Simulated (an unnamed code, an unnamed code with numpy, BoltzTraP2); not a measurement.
# Strain and the band edges of MgI2, part 2 of 2

What does a small strain do to the gap and valleys of MgI2?

unnamed code; DFT LDA, scalar-relativistic, plane waves, PAW.

So far. Step 5 (Strained cell: uniform, -0.5 %): The pressure is -0.69 GPa.

The database entry behind the starting cell has ideal inner coordinates that were not refined, so it need not match the best structure at ambient conditions.

## Step 8: Strained cell: along z, +0.5 %

A stretch along z gives the potentials and stresses for that axis.

The cell differs from the one that the last finished run ended in (a 4.119 → 4.140 Å, c 6.880 → 6.914 Å; other edges change by under 0.2 %).

input.yaml

```yaml
crystal:
  lattice:
    - [4.1399999009, 0.0, 0.0]
    - [-2.0699999504, 3.5853450858, 0.0]
    - [0.0, 0.0, 6.9144]
  atoms:
    - { symbol: Mg, position: [0.0, 0.0, 0.0] }
    - { symbol: I, position: [0.3333333333, 0.6666666667, 0.2388216025] }
    - { symbol: I, position: [0.6666666667, 0.3333333333, 0.7611783975] }
kpoints:
  mp_grid: { grid: [6, 6, 4] }
hamiltonian:
  xc: lda
scf:
  occupations: { method: gaussian, width: 0.01 }
  n_extra_bands: 6
output:
  forces: true
  stress: true
  eigenvalues: true
  eigenstates:
    kpoints:
      - [-0.470743621, 0.470743621, -0.315943387]
      - [0.0, -0.470743621, -0.315943387]
      - [-0.470743621, 0.0, 0.315943387]
      - [0.0, 0.0, 0.0]
      - [0.333333333, 0.333333333, 0.0]
      - [0.0, 0.0, 0.0]
  write_potential: true
  volumetric_format: npy
relax:
  adjacent_minimum: "off"
  f_tol: 0.002
  max_steps: 30
```

Run with:

```sh
$ dft run input.yaml --threads 2 --pin off --max-ram 5120MiB --backend cpu --events-out ev --progress --plain --runs-dir out
```

Numbers of over 12 decimals in the logs are rounded to 6 here.

The log of the run:

```text
[...]
Crystal: 3 atoms, lattice volume = 102.633 Å³
Basis set: ecut = 420 eV, 1991 PW (Γ)
Bands: 28, of which v1, the nominal top of the filled ones, is band 22 counted from 1 (21 counted from 0)
Symmetry: 12 space group operations
[...]
k-points: 24 of 144
[...]
k-point 23: bands = [... 18 lower, 1.8032, 2.3913, 4.0635, 4.0635, 9.4001, 10.3431, 10.3431, 11.8267, ... 2 higher]
--- Relaxed structure (4 steps of the walk, 4 accepted, 0 SCFs on fresh bases) ---
  F+E_penalty+E_count = -16616.51814490 eV   max|allowed force component| = 2.998e-4 eV/Å
  atoms:
    - { symbol: Mg, position: [0, 0, 0.0] }
    - { symbol: I, position: [0.333333, 0.666667, 0.237723] }
    - { symbol: I, position: [0.666667, 0.333333, 0.762277] }
[key lines of the parts left out:]
SCF converged after 3 iterations
Free energy (F): -16616.518145 eV
Fermi energy:    6.327891 eV
P = ⅓ Tr σ = -0.9333 GPa (-9.333 kbar)
```

Elapsed: 2.5 s, on 2 threads of AMD EPYC 9R45, shared host; peak memory 0.45 GiB.

From the run's Fermi level; bands 1 to 22 are filled. Levels at the listed points:

```
     k1       k2       k3  band 20 (eV)  band 21 (eV)  band 22 (eV)  band 23 (eV)  band 24 (eV)  band 25 (eV)
-0.4707   0.4707  -0.3159        -3.015        -2.447        -2.305         1.687         3.357         4.215
      0  -0.4707  -0.3159        -3.015        -2.447        -2.305         1.687         3.357         4.215
-0.4707        0   0.3159        -3.015        -2.447        -2.305         1.687         3.357         4.215
      0        0        0        -1.776        -1.776        -1.713         1.817         2.922         4.923
 0.3333   0.3333        0        -3.648        -2.901        -2.901         2.158         5.697         5.697
      0        0        0        -1.776        -1.776        -1.713         1.817         2.922         4.923
```

## Step 9: Strained cell: along z, -0.5 %

The opposite sign, so that central differences cancel the even orders.

The cell differs from the one that the last finished run ended in (c 6.914 → 6.846 Å).

input.yaml, as its differences from that of step 8:

```diff
@@ -4,3 +4,3 @@
     - [-2.0699999504, 3.5853450858, 0.0]
-    - [0.0, 0.0, 6.9144]
+    - [0.0, 0.0, 6.8456]
   atoms:
```

The log of the run:

```text
[...]
Crystal: 3 atoms, lattice volume = 101.611 Å³
Basis set: ecut = 420 eV, 1967 PW (Γ)
Bands: 28, of which v1, the nominal top of the filled ones, is band 22 counted from 1 (21 counted from 0)
Symmetry: 12 space group operations
[...]
k-points: 24 of 144
[...]
k-point 23: bands = [... 18 lower, 1.8917, 2.4850, 4.2039, 4.2039, 9.5458, 10.4537, 10.4537, 11.9458, ... 2 higher]
--- Relaxed structure (4 steps of the walk, 4 accepted, 0 SCFs on fresh bases) ---
  F+E_penalty+E_count = -16616.52209070 eV   max|allowed force component| = 3.308e-4 eV/Å
  atoms:
    - { symbol: Mg, position: [0, 0, 0] }
    - { symbol: I, position: [0.333333, 0.666667, 0.239894] }
    - { symbol: I, position: [0.666667, 0.333333, 0.760106] }
[key lines of the parts left out:]
SCF converged after 3 iterations
Free energy (F): -16616.522091 eV
Fermi energy:    6.466557 eV
P = ⅓ Tr σ = -0.8852 GPa (-8.852 kbar)
```

Run time: 2.6 s. Hardware: 2 threads; peak memory 0.44 GiB.

From the run's Fermi level; bands 1 to 22 are filled. Levels at the listed points:

```
     k1       k2       k3  band 20 (eV)  band 21 (eV)  band 22 (eV)  band 23 (eV)  band 24 (eV)  band 25 (eV)
-0.4707   0.4707  -0.3159        -3.045        -2.462        -2.337          1.66         3.319         4.225
      0  -0.4707  -0.3159        -3.045        -2.462        -2.337          1.66         3.319         4.225
-0.4707        0   0.3159        -3.045        -2.462        -2.337          1.66         3.319         4.225
      0        0        0        -1.799        -1.799        -1.688         1.798         2.887         4.901
 0.3333   0.3333        0        -3.662        -2.957        -2.957         2.108         5.717         5.719
      0        0        0        -1.799        -1.799        -1.688         1.798         2.887         4.901
```

## Step 10: Deformation potentials

Levels of different cells share no zero. Differences between bands need none; single edges are taken against the potential at the nuclei and a deep semicore band.

This step: DFT LDA, scalar-relativistic, plane waves, PAW (unnamed code with numpy post-processing).

Numbers from this step:

* modulus for uniform scaling (Voigt): 14.3 GPa
* conduction volume potential: 0.595 eV, from the deepest semicore band
* valence volume potential: 0.668 eV, from the deepest semicore band
* longitudinal constants: 43, 43, 9.7 GPa, along x, y and z of the run's Cartesian frame, ions relaxed
* effective acoustic potentials: 1.54, 4.12 eV, electrons and holes, as the scattering model takes them: the volume part, with a shear part where a uniaxial potential or b and d were obtained; below cubic symmetry the r.m.s. over the strain directions that were run, each counted once
* bulk modulus: 8.1 GPa
* volume deformation potential of the gap: -0.073 eV, dE_gap/dlnV
* pressure coefficient of the gap: -408.1 meV/GPa

Central differences at +-0.005; hydro per unit volume strain; mean over a degenerate set; potential at the nuclei: smooth potential under a Gaussian of 0.2 Å, mean over atoms; neither reference gives absolute potentials. Deformation, by row:

```
strain        band          point  kx (Å⁻¹)  ky (Å⁻¹)  kz (Å⁻¹)  dE/d(strain), from the electrostatic potential at the nuclei (eV)  the same from the deepest semicore band (eV)  lowest branch less the mean (eV)  highest branch less the mean (eV)
 hydro  conduction  (0,0.47,0.32)    -0.714     0.412    -0.289                                                             -0.544                                         0.595                                 -                                  -
 hydro  conduction              Γ         0         0         0                                                             -3.278                                        -2.139                                 -                                  -
 hydro  conduction              K    -1.012         0         0                                                              1.816                                         2.955                                 -                                  -
 hydro     valence              Γ         0         0         0                                                             -0.471                                         0.668                                 -                                  -
    xx  conduction  (0,0.47,0.32)    -0.714     0.412    -0.289                                                              0.551                                         2.132                                 -                                  -
    xx  conduction  (0,0.47,0.32)         0    -0.825    -0.289                                                             -3.749                                        -2.169                                 -                                  -
    xx  conduction              Γ         0         0         0                                                             -4.568                                        -2.988                                 -                                  -
    xx  conduction              K    -1.012         0         0                                                              1.517                                         3.098                                 -                                  -
    xx     valence              Γ         0         0         0                                                              1.776                                         3.356                                 -                                  -
    zz  conduction  (0,0.47,0.32)    -0.714     0.412    -0.289                                                              0.118                                         0.373                                 -                                  -
    zz  conduction              Γ         0         0         0                                                             -0.707                                        -0.452                                 -                                  -
    zz  conduction              K    -1.012         0         0                                                              2.405                                          2.66                                 -                                  -
    zz     valence              Γ         0         0         0                                                              -5.01                                        -4.755                                 -                                  -
```

One per cent more volume, by uniform scaling, moves the gap of 3.37 eV by -1 meV.

## Step 11: What came out

```yaml
modulus_for_uniform_scaling_voigt: 14.3 GPa
conduction_volume_potential: 0.595 eV, from the deepest semicore band
valence_volume_potential: 0.668 eV, from the deepest semicore band
longitudinal_constants: 43, 43, 9.7 GPa, along x, y and z of the run's Cartesian frame, ions relaxed
effective_acoustic_potentials: 1.54, 4.12 eV, electrons and holes, as the scattering model takes them: the volume part, with a shear part where a uniaxial potential or b and d were obtained; below cubic symmetry the r.m.s. over the strain directions that were run, each counted once
bulk_modulus: 8.1 GPa
volume_deformation_potential_of_the_gap: -0.073 eV, dE_gap/dlnV
pressure_coefficient_of_the_gap: -408.1 meV/GPa
```

In words: The gap changes by -0.07 eV per unit of uniform volume strain, and by -408 meV per GPa of hydrostatic pressure. The gap hardly moves with uniform scaling of the cell. Pressure strains the axes unevenly, the soft one most, so the pressure coefficient follows from the strain along each axis and is not the volume potential over the bulk modulus. Differences between bands need no reference. Shifts of a single edge depend on the reference, and neither one used here is absolute. The order of the valleys is fragile: by their volume potentials in LDA the Γ valley drops below the k = (0, 0.47, 0.32) valley at a volume change of about +4.9 %. Spin–orbit coupling is left out, which can shift and split bands of the heavier elements. If the crystal is layered, the relaxed spacing and all that follows from it lack the dispersion forces that bind the layers. Below cubic symmetry pressure strains the axes unequally, so the pressure coefficient is built from the potentials along the axes and differs from −a/B.

[Launcher and loader lines and one remark on files are left out of these logs.]

[Logs are printed without paths, hosts, clocks, repeated set-up lines and the standing remarks that a program may print on its own settings, such as how far it seeks lower states.]

[Hosts, paths, dates, database ids (printed as entryN), source tags and the programs' standing remarks are cut or masked in the printed files.]
